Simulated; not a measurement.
# Optical spectrum of ZrS2 (model structure), level by level

How far do the settings move the optical read-outs of ZrS2 (model structure)? The cell was made here by substitution or stacking, whether or not such a phase is known.

Main program and level: unnamed code; DFT, PBE, plane-wave PAW, default files, scalar-relativistic, independent-particle optical response without local fields.

This is a report of a sequence of runs, with most program output left out.

## Step 1: Set-up

The cell holds 3 atoms: 1 Zr and 2 S. Cell: a = 3.536 Å, b = 3.536 Å, c = 29.703 Å, α = 90.0°, β = 90.0°, γ = 120.0°. All Ti replaced by Zr in a single layer of TiS2. Vacuum lies along c. The height across the vacuum is the one that the program set for its solve, not the one typed.

As a file:

```cif
data_structure
_symmetry_space_group_name_H-M 'P 1'
_symmetry_Int_Tables_number 1
_cell_length_a 3.5365
_cell_length_b 3.5365
_cell_length_c 29.7028
_cell_angle_alpha 90.000
_cell_angle_beta 90.000
_cell_angle_gamma 120.000
_cell_volume 321.72
loop_
_atom_site_label
_atom_site_type_symbol
_atom_site_fract_x
_atom_site_fract_y
_atom_site_fract_z
_atom_site_occupancy
Zr1 Zr 0.00000 0.00000 0.31727 1
S2 S 0.33333 0.66667 0.26759 1
S3 S 0.66667 0.33333 0.36695 1
```

## Step 2: Relaxation

The structure was built or cut out here, so it is relaxed before any spectrum is computed.

This step: DFT, PBE, plane-wave PAW, default files, scalar-relativistic, relaxation.

input.yaml reads:

```yaml
crystal:
  lattice:
    - [3.53649189, 0.0, 0.0]
    - [-1.76824595, 3.06269182, 0.0]
    - [0.0, 0.0, 18.8475]
  atoms:
    - { symbol: Zr, position: [0.0, 0.0, 0.5] }
    - { symbol: S, position: [0.33333333, 0.66666667, 0.42170327] }
    - { symbol: S, position: [0.66666667, 0.33333333, 0.57829673] }
  periodic: [true, true, false]
kpoints:
  mp_grid: { grid: [9, 9, 1] }
scf:
  occupations: { method: fermi_dirac, width: 0.05 }
hamiltonian:
  xc: pbe
  pseudopotentials: { kind: paw }
output:
  forces: true
  stress: true
relax:
  f_tol: 0.02
  max_steps: 50
  cell: {}
```

Started as:

```bash
$ dft run input.yaml --threads 4 --pin off --max-ram 8192MiB --backend cpu --events-out ev --progress --plain --runs-dir out
```

Wall time 3.7 s (4 threads of Intel Xeon 6975P-C (Granite Rapids), shared host); peak memory 0.64 GiB; 12 s of CPU time.

With the open boundary the program solves in a cell lengthened to 29.7 Å along the normal; volumes below are of that cell.

Relaxation path:

```csv
step,energy less that of the first step (eV),largest force component (eV/Å),volume (Å³)
1,0.0000,0.5146,321.72
2,-0.1348,0.1668,349.31
3,-0.1358,0.1086,351.16
4,-0.1373,0.0010,349.48
5*,-0.1382,0.0016,349.48
```

Relaxation steps marked * repeat the geometry before them on a plane-wave basis chosen anew for their cell, so energy and pressure can jump there.

The run keeps the 12 symmetry operations that it works with, so distortions that break them were not tested.

```csv
cell as run,before,after,change
a (Å),3.536,3.686,+4.2 %
b (Å),3.536,3.686,+4.2 %
```

The atoms that moved most (Å, along periodic axes as changes of fractional coordinates times the final cell, across vacuum about the mean position):

```csv
atom,dx,dy,dz,length
S3,0.000,0.000,-0.028,0.028
S2,0.000,0.000,0.028,0.028
```

The relaxed structure:

```xyz
3
Lattice="3.6859 0.0000 0.0000 -1.8430 3.1921 0.0000 0.0000 0.0000 29.7028" Properties=species:S:1:pos:R:3
Zr    0.0000    0.0000    9.4238
S     0.0000    2.1281    7.9759
S     1.8430    1.0640   10.8716
```

The relaxation ends with a largest force component of 0.0016 eV/Å.

## Step 3: Spectrum

The spectrum is a sum over vertical transitions between filled and empty bands at the fixed density, so many empty bands are needed.

This step: DFT, PBE, plane-wave PAW, default files, scalar-relativistic, independent-particle optical response without local fields.

input.yaml reads:

```yaml
crystal:
  lattice:
    - [3.6859212723, 3.0e-09, 0.0]
    - [-1.8429606388, 3.1921014567, 0.0]
    - [0.0, 0.0, 17.9]
  atoms:
    - { symbol: Zr, position: [0.0, 0.0, 0.5] }
    - { symbol: S, position: [0.3333333333, 0.6666666667, 0.4191141552] }
    - { symbol: S, position: [0.6666666667, 0.3333333333, 0.5808858448] }
kpoints:
  mp_grid: { grid: [8, 8, 1] }
scf:
  occupations: { method: fixed }
hamiltonian:
  xc: pbe
  pseudopotentials: { kind: paw }
output:
  optics:
    e_range: [0, 10]
    de: 0.05
    sigma: 0.05
    nscf_kmesh: { grid: [15, 15, 1] }
    bands: { spectra_wanted_up_to: 10 }
```

It took 7 s on 4 threads; peak memory 0.84 GiB.

This step gave:

| Quantity | Value |
| --- | --- |
| static polarisability along x | 4.936 Å |
| onset (0.5 % absorbance, or the direct gap if higher) | 1.691 eV |
| strongest absorbance peak | 2.368 eV |
| peak absorbance | 20.07 % |
| least direct gap on the mesh | 1.691 eV |
| bands summed | 33 |
| spectra valid up to | 13.68 eV |
| program's estimate of the k-sum error in Im epsilon | 0.1 % |
| electrons in the f-sum | 18.47 |

The absorbance of the free sheet, E ∥ x or y has structure finer than the step of the table below, so its rows give means over 0.5 eV, whole bins alone (the curve runs from 0 to 10 eV). Peaks (eV: height): 2.35: 19.9, 4.15: 10.3, 5.05: 16.2, 5.70: 18.4, 6.25: 16.2, 7.55: 8.69, 9.05: 13.7.

Table of absorbance of the free sheet, E ∥ x or y by photon energy; means over each step:

```csv
photon energy (eV),"absorbance of the free sheet, E ∥ x or y (%)"
1.0,0
1.5,0.442
2.0,6.81
2.5,13.1
3.0,4.81
3.5,2.68
4.0,6.24
4.5,7.65
5.0,13.6
5.5,17.3
6.0,14.9
6.5,12.4
7.0,6.96
7.5,6.52
8.0,5.75
8.5,6.58
9.0,10.3
9.5,8.77
```

## Step 4: Functional PBEsol

The cell stays as it is, so only the potential changes with the functional.

This step: DFT, PBEsol, plane-wave PAW, default files, scalar-relativistic, independent-particle optical response without local fields.

input.yaml: that of step 3 with these lines changed.

```diff
@@ -14,3 +14,3 @@
 hamiltonian:
-  xc: pbe
+  xc: pbesol
   pseudopotentials: { kind: paw }
```

The job ended after 7.8 s (4 threads; peak memory 0.87 GiB).

Numbers from this step:

```
static polarisability along x                         : 5.167 Å
onset (0.5 % absorbance, or the direct gap if higher) : 1.630 eV
strongest absorbance peak                             : 2.315 eV
peak absorbance                                       : 20.37 %
least direct gap on the mesh                          : 1.630 eV
spectra valid up to                                   : 13.65 eV
electrons in the f-sum                                : 18.51
```

The absorbance of the free sheet has structure finer than the step of the table below, so its rows give means over 0.5 eV, whole bins alone (the curve runs from 0 to 10 eV). Peaks (eV: height): base run 2.35: 19.9, 4.15: 10.3, 5.05: 16.2, 5.70: 18.4, 6.25: 16.2, 7.55: 8.69, 9.05: 13.7; functional PBEsol 2.30: 20.2, 4.10: 10.9, 5.60: 18.3, 7.55: 9.08, 8.30: 8.39, 9.10: 13.8.

The runs together. The absorbance of the free sheet by photon energy; means over each step:

```csv
photon energy (eV),base run (%),functional PBEsol (%)
1.0,0,0
1.5,0.442,0.880
2.0,6.81,8.31
2.5,13.1,12.4
3.0,4.81,4.48
3.5,2.68,2.73
4.0,6.24,6.61
4.5,7.65,7.63
5.0,13.6,13.9
5.5,17.3,17.1
6.0,14.9,14.9
6.5,12.4,12.5
7.0,6.96,7.04
7.5,6.52,6.72
8.0,5.75,6.16
8.5,6.58,7.11
9.0,10.3,10.7
9.5,8.77,8.69
```

The static polarisability goes from 4.94 to 5.17 Å, the least direct gap goes from 1.69 to 1.63 eV, the onset goes from 1.69 to 1.63 eV and the strongest peak goes from 2.37 to 2.31 eV, at about the same cost.

## Step 5: Spin-orbit coupling

Does spin-orbit coupling matter here? It needs spinor wave functions, so it costs several times more.

This step: DFT, PBE, plane-wave PAW, default files, with spin-orbit coupling, independent-particle optical response without local fields.

input.yaml: that of step 4 with these lines changed.

```diff
@@ -14,4 +14,7 @@
 hamiltonian:
-  xc: pbesol
-  pseudopotentials: { kind: paw }
+  xc: pbe
+  pseudopotentials: { kind: paw_fr }
+magnetization:
+  noncollinear: true
+  spin_orbit: true
 output:
```

It took 61 s on 4 threads; peak memory 1.6 GiB; 3.2 min of CPU time.

This step gave:

* static polarisability along x: 4.937 Å
* onset (0.5 % absorbance, or the direct gap if higher): 1.647 eV
* strongest absorbance peak: 2.373 eV
* peak absorbance: 20.33 %
* least direct gap on the mesh: 1.647 eV
* bands summed: 65
* spectra valid up to: 13.66 eV
* program's estimate of the k-sum error in Im epsilon: 0.11 %
* electrons in the f-sum: 18.40

The absorbance of the free sheet has structure finer than the step of the table below, so its rows give means over 0.25 eV, whole bins alone (the curve runs from 0 to 10 eV). Peaks (eV: height): base run 2.350: 19.9, 4.150: 10.3, 5.050: 16.2, 5.700: 18.4, 6.250: 16.2, 7.550: 8.69, 9.050: 13.7; spin-orbit coupling 2.350: 19.9, 4.150: 10.3, 4.600: 9.58, 5.700: 18.4, 7.550: 8.76, 9.050: 13.9.

The runs together. Table of absorbance of the free sheet by photon energy; means over each step:

```csv
photon energy (eV),base run (%),spin-orbit coupling (%)
1.25,0,0
1.50,0.0253,0.0730
1.75,2.72,2.69
2.00,5.47,5.84
2.25,15.1,14.5
2.50,13.3,13.6
2.75,7.33,7.35
3.00,4.67,4.70
3.25,3.18,3.19
3.50,2.50,2.53
3.75,3.16,3.17
4.00,6.30,6.31
4.25,8.24,8.17
4.50,8.14,8.16
4.75,8.40,8.37
5.00,15.0,14.9
5.25,15.1,15.1
5.50,17.6,17.4
5.75,16.3,16.4
6.00,14.5,14.6
6.25,15.5,15.4
6.50,12.7,12.6
6.75,8.24,8.44
7.00,7.21,7.23
7.25,5.73,5.77
7.50,7.26,7.26
7.75,5.81,5.82
8.00,5.25,5.36
8.25,7.37,7.26
8.50,6.18,6.22
8.75,7.81,7.81
9.00,11.7,11.7
9.25,8.65,8.65
9.50,9.01,9.01
9.75,8.27,8.28
```

The static polarisability stays at 4.94 Å, the least direct gap goes from 1.69 to 1.65 eV, the onset goes from 1.69 to 1.65 eV and the strongest peak stays at 2.37 eV, at 8.8 times the base run's time.

## Step 6: Another setting tried

In this try the input is made faulty on purpose, to show what that does.

This step: DFT, PBE, plane-wave PAW, default files, scalar-relativistic, independent-particle optical response without local fields.

input.yaml: that of step 5 with these lines changed.

```diff
@@ -13,11 +13,9 @@
   occupations: { method: fixed }
+  max_iter: 60
 hamiltonian:
   xc: pbe
-  pseudopotentials: { kind: paw_fr }
-magnetization:
-  noncollinear: true
-  spin_orbit: true
+  pseudopotentials: { kind: paw }
 output:
   optics:
-    e_range: [0, 10]
+    e_range: [-5, 10]
     de: 0.05
```

It took 0.06 s on 4 threads; peak memory 0.09 GiB.

The run ended with an error.

The program's message: “Error: invalid value for `output.optics.e_range`: [-5, 10] eV must have 0 ≤ e_min (photon energies)”

The change that led to it: output.optics.e_range = [-5, 10].

The base run's input doesn't have this fault.

## Step 7: Line width, 0.3 eV

The broadening is typed; it stands in for lifetimes and for the finite mesh, and it sets peak heights.

input.yaml: that of step 6 with these lines changed.

```diff
@@ -13,3 +13,2 @@
   occupations: { method: fixed }
-  max_iter: 60
 hamiltonian:
@@ -19,5 +18,5 @@
   optics:
-    e_range: [-5, 10]
+    e_range: [0, 10]
     de: 0.05
-    sigma: 0.05
+    sigma: 0.3
     nscf_kmesh: { grid: [15, 15, 1] }
```

Elapsed: 7.1 s, on 4 threads; peak memory 0.82 GiB.

Read-outs, printed or worked out from the files:

```
static polarisability along x                         : 4.962 Å
onset (0.5 % absorbance, or the direct gap if higher) : 1.691 eV
strongest absorbance peak                             : 5.557 eV
peak absorbance                                       : 16.81 %
least direct gap on the mesh                          : 1.691 eV
bands summed                                          : 36
spectra valid up to                                   : 14.03 eV
program's estimate of the k-sum error in Im epsilon   : 0.07 %
electrons in the f-sum                                : 18.83
```

The absorbance of the free sheet has structure finer than the step of the table below, so its rows give means over 0.25 eV, whole bins alone (the curve runs from 0 to 10 eV). Peaks (eV: height): base run 2.350: 19.9, 4.150: 10.3, 5.050: 16.2, 5.700: 18.4, 6.250: 16.2, 7.550: 8.69, 9.050: 13.7; line width, 0.3 eV 2.400: 13.4, 5.550: 16.8, 9.050: 10.0.

The runs together. The absorbance of the free sheet by photon energy; means over each step:

```csv
photon energy (eV),base run (%),"line width, 0.3 eV (%)"
0.75,0,2.6e-5
1.00,0,0.00259
1.25,0,0.0740
1.50,0.0253,0.701
1.75,2.72,2.83
2.00,5.47,7.08
2.25,15.1,12.0
2.50,13.3,12.5
2.75,7.33,8.64
3.00,4.67,5.34
3.25,3.18,3.59
3.50,2.50,3.00
3.75,3.16,3.82
4.00,6.30,5.98
4.25,8.24,7.66
4.50,8.14,8.31
4.75,8.40,10.2
5.00,15.0,13.4
5.25,15.1,15.5
5.50,17.6,16.7
5.75,16.3,16.2
6.00,14.5,15.2
6.25,15.5,14.5
6.50,12.7,12.4
6.75,8.24,9.32
7.00,7.21,7.31
7.25,5.73,6.52
7.50,7.26,6.49
7.75,5.81,6.16
8.00,5.25,6.00
8.25,7.37,6.55
8.50,6.18,6.97
8.75,7.81,8.36
9.00,11.7,9.85
9.25,8.65,9.54
9.50,9.01,8.88
9.75,8.27,8.64
```

The static polarisability goes from 4.94 to 4.96 Å, the least direct gap stays at 1.69 eV, the onset stays at 1.69 eV and the strongest peak, at 2.37 eV before, now lies at 5.56 eV, at about the same cost.

## Step 8: Functional r2SCAN

r2SCAN is a meta-GGA; through the kinetic-energy density it tends to open gaps somewhat over a GGA.

This step: DFT, r2SCAN, plane-wave PAW, default files, scalar-relativistic, independent-particle optical response without local fields.

input.yaml: that of step 7 with these lines changed.

```diff
@@ -14,3 +14,3 @@
 hamiltonian:
-  xc: pbe
+  xc: r2scan
   pseudopotentials: { kind: paw }
@@ -20,3 +20,3 @@
     de: 0.05
-    sigma: 0.3
+    sigma: 0.05
     nscf_kmesh: { grid: [15, 15, 1] }
```

Run time: 22 s. Hardware: 4 threads; peak memory 1.2 GiB; 62 s of CPU time.

Numbers from this step:

| Quantity | Value |
| --- | --- |
| static polarisability along x | 4.053 Å |
| onset (0.5 % absorbance, or the direct gap if higher) | 2.025 eV |
| strongest absorbance peak | 2.722 eV |
| peak absorbance | 19.77 % |
| least direct gap on the mesh | 2.025 eV |
| bands summed | 32 |
| spectra valid up to | 13.92 eV |
| program's estimate of the k-sum error in Im epsilon | 0.1 % |
| electrons in the f-sum | 19.22 |

The absorbance of the free sheet has structure finer than the step of the table below, so its rows give means over 0.25 eV, whole bins alone (the curve runs from 0 to 10 eV). Peaks (eV: height): base run 2.350: 19.9, 4.150: 10.3, 5.050: 16.2, 5.700: 18.4, 6.250: 16.2, 7.550: 8.69, 9.050: 13.7; functional r2SCAN 2.700: 19.5, 4.550: 9.89, 5.350: 17.3, 5.800: 18.7, 6.600: 17.8, 8.000: 9.01, 9.500: 14.3.

The runs together. Absorbance of the free sheet against photon energy; means over each step:

```csv
photon energy (eV),base run (%),functional r2SCAN (%)
1.25,0,0
1.50,0.0253,0
1.75,2.72,3.4e-5
2.00,5.47,1.47
2.25,15.1,4.27
2.50,13.3,9.89
2.75,7.33,16.4
3.00,4.67,8.80
3.25,3.18,5.81
3.50,2.50,3.89
3.75,3.16,2.83
4.00,6.30,2.60
4.25,8.24,3.73
4.50,8.14,7.71
4.75,8.40,7.99
5.00,15.0,7.56
5.25,15.1,12.7
5.50,17.6,15.4
5.75,16.3,17.0
6.00,14.5,17.5
6.25,15.5,14.8
6.50,12.7,15.5
6.75,8.24,14.4
7.00,7.21,11.5
7.25,5.73,7.24
7.50,7.26,6.89
7.75,5.81,5.49
8.00,5.25,7.12
8.25,7.37,5.91
8.50,6.18,4.60
8.75,7.81,4.83
9.00,11.7,6.72
9.25,8.65,7.06
9.50,9.01,11.5
9.75,8.27,7.98
```

The static polarisability goes from 4.94 to 4.05 Å, the least direct gap goes from 1.69 to 2.03 eV, the onset goes from 1.69 to 2.03 eV and the strongest peak goes from 2.37 to 2.72 eV, at 3.1 times the base run's time.

## Step 9: Runs side by side

Missteps, static runs and runs along another axis are left out of this table.

Times are for 4 threads of Intel Xeon 6975P-C (Granite Rapids), shared host. The runs compared:

```csv
no.,run,strongest absorbance peak (eV),static polarisability along x (Å),"onset (0.5 % absorbance, or the direct gap if higher) (eV)",time,memory (GiB)
1,spectrum,2.368,4.936,1.691,7 s,0.84
2,functional PBEsol,2.315,5.167,1.630,7.8 s,0.87
3,spin-orbit coupling,2.373,4.937,1.647,61 s,1.6
4,"line width, 0.3 eV",5.557,4.962,1.691,7.1 s,0.82
5,functional r2SCAN,2.722,4.053,2.025,22 s,1.2
```

## Step 10: Results

```
static polarisability along x                         : 4.94 Å
onset (0.5 % absorbance, or the direct gap if higher) : 1.69 eV
strongest absorbance peak                             : 2.37 eV
peak absorbance                                       : 20.1 %
```

In words: The static polarisability, missteps apart, moves most in “functional r2SCAN” (-18 %) and “functional PBEsol” (+5 %). It changes by under 1 % in “line width, 0.3 eV” and “spin-orbit coupling”. In the base run the highest peak of the absorbance is 20.1 % of normally incident light, at 2.37 eV (E ∥ x, up to 10 eV). Excitons and phonon-assisted transitions are missing, and so are local fields; PBE gaps are as a rule too small, which pulls the onset down and the polarisability up. In the base run ε includes the program's bounded estimate of what the bands above those summed add. In the base run the cell is 17.9 Å high, and the in-plane polarisability is (ε − 1) times that height over 4π; a run in another cell uses its own height.

[Logs are printed without paths, hosts, clocks, repeated set-up lines and the standing remarks that a program may print on its own settings, such as how far it seeks lower states.]

[Hosts, paths, dates, database ids (printed as entryN), source tags and the programs' standing remarks are cut or masked in the printed files.]
